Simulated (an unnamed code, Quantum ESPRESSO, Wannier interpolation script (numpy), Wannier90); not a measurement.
# Do two codes agree on the Hall response of YRh?, part 2 of 2

Aim: run one cell of YRh through two programs and see how far the Hall conductivities agree.

unnamed code, and Quantum ESPRESSO with Wannier90; PBE, plane waves, spinors with spin–orbit coupling; Wannier interpolation.

So far. Step 4 (Berry-phase sums): On the meshes from coarse to fine the spin Hall component z:xy at 300 K reads 1163, 1491 and 1193 (hbar/e) S/cm. The last step changes it by about 25 %, so the sum is not converged. Step 5 (SCF on spinors, Quantum ESPRESSO): The run, held to time reversal, converged; its Fermi energy lies at 15.96 eV on this program's zero.

## 8. Wannier90

Level of this step: PBE plane-wave DFT on spinors with spin-orbit coupling, PseudoDojo norm-conserving fully relativistic potentials; Wannier functions (Wannier90).

The subspace is chosen for smoothness across the zone with the frozen states kept; with no localisation steps the functions are the projections of the trial orbitals on that subspace.

Input file w.win:

```
num_wann = 36
num_bands = 74
exclude_bands = 1-16
dis_win_max = 52.11
dis_froz_max = 18.96
dis_num_iter = 40
dis_conv_tol = 1e-7
dis_mix_ratio = 0.8
num_iter = 0
conv_tol = 1e-6
conv_window = 4
num_print_cycles = 50
guiding_centres = true
spinors = true
spn_formatted = true
write_u_matrices = true
begin projections
f=0.500000,0.500000,0.500000:s;p;d
f=0.000000,0.000000,0.000000:s;p;d
end projections
begin unit_cell_cart
ang
 3.40700000 0.00000000 0.00000000
 0.00000000 3.40700000 0.00000000
 0.00000000 0.00000000 3.40700000
end unit_cell_cart
begin atoms_frac
Y 0.50000000 0.50000000 0.50000000
Rh 0.00000000 0.00000000 0.00000000
end atoms_frac
mp_grid = 4 4 4
begin kpoints
 0.0000000000 0.0000000000 0.0000000000
 0.0000000000 0.0000000000 0.2500000000
 0.0000000000 0.0000000000 0.5000000000
 ... (the rest of the uniform mesh)
end kpoints
```

Run with:

```
$ OMP_NUM_THREADS=1 mpirun -n 2 wannier90.x w > wannier90.out
```

The log of the run:

```text
[excerpt: banners, tables of k-points and intermediate centres left out]
                                    SYSTEM
                                    ------
                              Lattice Vectors (Ang)
                    a_1     3.407000   0.000000   0.000000
                    a_2     0.000000   3.407000   0.000000
                    a_3     0.000000   0.000000   3.407000
                   Unit Cell Volume:      39.54726  (Ang^3)
                        Reciprocal-Space Vectors (Ang^-1)
                    b_1     1.844199   0.000000   0.000000
[...]
|    Tag                                                Ncalls|
 |---------------------------------------------------------------------------|
 |kmesh: get                                        :         1|
 |overlap: read                                     :         1|
 |dis: main                                         :         1|
 |wann: main                                        :         1|
 |plot: main                                        :         1|
 *---------------------------------------------------------------------------*
 All done: wannier90 exiting
```

Wannier90's subspace iteration was stopped at its cap, which is common practice; the check of the interpolation is the first test of the model.

Numbers from this step:

```yaml
gauge_invariant_spread: 35.37 Å²
diagonal_spread: 4.48e-4 Å²
off_diagonal_spread: 24.15 Å²
total_spread: 59.52 Å²
```

Interpolated by postw90 (geninterp) along a path through the zone, the model misses the run's bands near the Fermi energy by 24 meV r.m.s. (120 meV at most).

## 9. Interpolation on dense meshes

The same sums are made on Wannier90's model.

A script takes Wannier90's subspace and gauge as they are, with no iterations of its own, and reads the exact spin matrices. Pairs of states closer than 0.02 eV are damped in the spin and orbital sums (the key broadening serves the optics alone). Meshes are rounded to multiples of the Wannier mesh, and the results are averaged over the point group, which imposes its zeros and equalities. The key l_leaves_out drops the listed p shells from the orbital operator. 

Input file berry.in:

```
seed = w
model = wannier90
reduce_mesh = true
fermi_energy = 15.96378
temperature = 300
threads = 2
electrons = 12
meshes = 24 24 24  48 48 48  72 72 72
outer_window = 9.85 52.11
frozen_window = 9.85 18.96
l_leaves_out = 2 5  # p shells of the metals
broadening = 0.2
```

Run with:

```
$ python berry.py berry.in
```

The log of the run:

```text
Wannier interpolation of Berry-phase quantities

 bands 74, functions 36, k-points 64 (4 4 4), neighbours 6
 states in the outer window: 66 to 72; frozen: 16 to 20
 subspace: Omega_I = 35.3714 A^2 [...]; least singular value of the projections 1.43e-02; [...]; share on the trial orbitals 0.9435
 total spread 59.5171 A^2
   n      centre (A)                     spread (A^2)
   1    1.7035    1.7035    1.7035     2.6107
   2    1.7035    1.7035    1.7035     2.6107
   3    1.7035    1.7035    1.7035     2.7407
   4    1.7035    1.7035    1.7035     2.7407
   5    1.7035    1.7035    1.7035     2.7408
   6    1.7035    1.7035    1.7035     2.7408
[...]
sums are averaged over 96 operations of the point group (48 with time reversal)
 Fermi level of the model for 12 electrons at 300 K: 15.9226 eV (-41 meV from the typed one)
 model ready after 6 s

 anomalous Hall conductivity at the Fermi level (S/cm)
   mesh            T = 0: yz          zx          xy    |  T: yz          zx          xy       seconds   points summed
   24   24   24          0.0         0.0         0.0  |         0.0         0.0         0.0      18.2     13824
   48   48   48          0.0         0.0         0.0  |         0.0         0.0         0.0       7.8      5376
   72   72   72          0.0         0.0         0.0  |         0.0         0.0         0.0      20.2     14080
 mesh 24 24 24: spin Hall z:xy x:yz y:zx    1128.3    1128.3    1128.3; orbital    1774.9    1774.9    1774.9; Nernst   0.000   0.000   0.000
 mesh 48 48 48: spin Hall z:xy x:yz y:zx    1438.6    1438.6    1438.6; orbital    1755.2    1755.2    1755.2; Nernst   0.000   0.000   0.000
 mesh 72 72 72: spin Hall z:xy x:yz y:zx    1167.3    1167.3    1167.3; orbital    1727.2    1727.2    1727.2; Nernst   0.000   0.000   0.000
 largest part removed by the averaging on the shifted mesh 24 24 24 (noise of model and mesh): ahc 0, shc 456, ohc 366

 at the Fermi level, T = 300 K: states below 12.000, density of states 0.966 /eV a cell
[...]
plasma energies xx yy zz (eV):    4.086    4.086    4.086
[...]
spin Hall conductivity ((hbar/e) S/cm); rows current, columns field
   x         0.0        0.0        0.0
             0.0        0.0     1167.3
             0.0    -1167.3        0.0
   y         0.0        0.0    -1167.3
             0.0        0.0        0.0
          1167.3        0.0        0.0
   z         0.0     1167.3        0.0
         -1167.3        0.0        0.0
             0.0        0.0        0.0
 orbital (atom-centred) Hall conductivity ((hbar/e) S/cm); rows current, columns field
   x         0.0        0.0        0.0
             0.0        0.0     1727.2
             0.0    -1727.2        0.0
   y         0.0        0.0    -1727.2
             0.0        0.0        0.0
          1727.2        0.0        0.0
   z         0.0     1727.2        0.0
         -1727.2        0.0        0.0
             0.0        0.0        0.0
[...]
done after 52 s
```

The job ended after 52 s (2 threads; peak memory 0.34 GiB).

Counting electrons on the dense mesh moves the Fermi energy by -41 meV from the typed one; the mesh and smearing of the self-consistent run and the miss of the model all enter. All sums of the script use the moved value.

The model follows the run's bands within 1.5 eV of the Fermi energy to 24 meV r.m.s. and 120 meV at worst, inside the 50 and 400 meV that were set as limits.

On the meshes from coarse to fine the spin Hall component z:xy at 300 K reads 1128, 1439 and 1167 (hbar/e) S/cm. The last step changes it by about 23 %, so the sum is not converged.

## 10. Side by side

Potentials: PAW in the unnamed code, norm-conserving in Quantum ESPRESSO. Cutoffs 420 and 1020.4 eV, self-consistent meshes 6×6×6 and 6×6×6, smearing 0.05 and 0.05 eV.

```
                                              quantity  unnamed  Quantum ESPRESSO
                spin Hall conductivity ((hbar/e) S/cm)     1193              1167
miss along the path near the Fermi energy, r.m.s. (eV)  0.02545             0.024
```

The runs together, line z:xy. The spin Hall conductivity, z:xy by shift of the Fermi energy, zero at the neutral filling; values in (hbar/e) S/cm:

```
shift of the Fermi energy (eV)  unnamed  Quantum ESPRESSO
                         -1.50     532               519
                         -1.40     252               256
                         -1.30     128               130
                         -1.20    82.7              84.8
                         -1.10    56.4              57.5
                         -1.00    37.2                38
                         -0.90    74.1                78
                         -0.80     106               112
                         -0.65     170               167
                         -0.55     173               172
                         -0.45     162               158
                         -0.35     197               185
                         -0.25     294               272
                         -0.15     527               502
                         -0.05     971               938
                          0.00    1193              1167
                          0.05    1157              1167
                          0.15     568               580
                          0.25     329               332
                          0.35     234               234
                          0.45     198               200
                          0.55     179               186
                          0.65     170               183
                          0.80     175               193
                          0.90     182               202
                          1.00     182               204
                          1.10     173               195
                          1.20     158               178
                          1.30     144               155
                          1.40     130               133
                          1.50     115               107
```

## 11. What came out

```json
{"spin Hall conductivity, the unnamed code": "1193 (hbar/e) S/cm", "spin Hall conductivity, Quantum ESPRESSO": "1167 (hbar/e) S/cm"}
```

In words: The spin Hall conductivities, 1193 and 1167, differ by 2.2 % of the larger, which lies inside the last mesh step of the sums (298), so no difference between the programs is shown. In doubt for the unnamed code: the spin Hall value (not converged in the mesh). In doubt for Quantum ESPRESSO: the spin Hall value (not converged in the mesh). Over the scan the two curves (z:xy) lie furthest apart at a shift of -0.05 eV (971 against 938), which is 2.8 % of the larger curve's peak. Both models are summed by one script on like meshes, so this tests the states and the Wannier functions, not the sum. The spin operators differ too: projected for the unnamed code, exact for Quantum ESPRESSO. postw90, at 0 K, on coarse meshes and at the typed Fermi energy (+41 meV from the one used above), gives a spin Hall component z:xy of 1180 on 12×12×12; sums at 0 K on such meshes scatter, so these are rough checks. The orbital Hall values in the logs, 1615 and 1727, rest on different operators (the key l_leaves_out is set in one alone) and can't be compared. Only the intrinsic part is computed; wherever there are carriers, scattering adds side-jump and skew parts of either sign.

[Logs and program files are shortened in this print: banners, set-up blocks, solver, clock and traceback lines can be left out without a mark of their own.]

[Logs are printed without paths, hosts, clocks, repeated set-up lines and the standing remarks that a program may print on its own settings, such as how far it seeks lower states.]

[Hosts, paths, dates, database ids (printed as entryN), source tags and the programs' standing remarks are cut or masked in the printed files.]

[Where a cell is said to come from a database of computed structures, the database is the Materials Project.]

[Lattice constants of own cells that a recipe calls measured were typed without a cited source.]

[This study's Quantum ESPRESSO runs used version 7.5.]
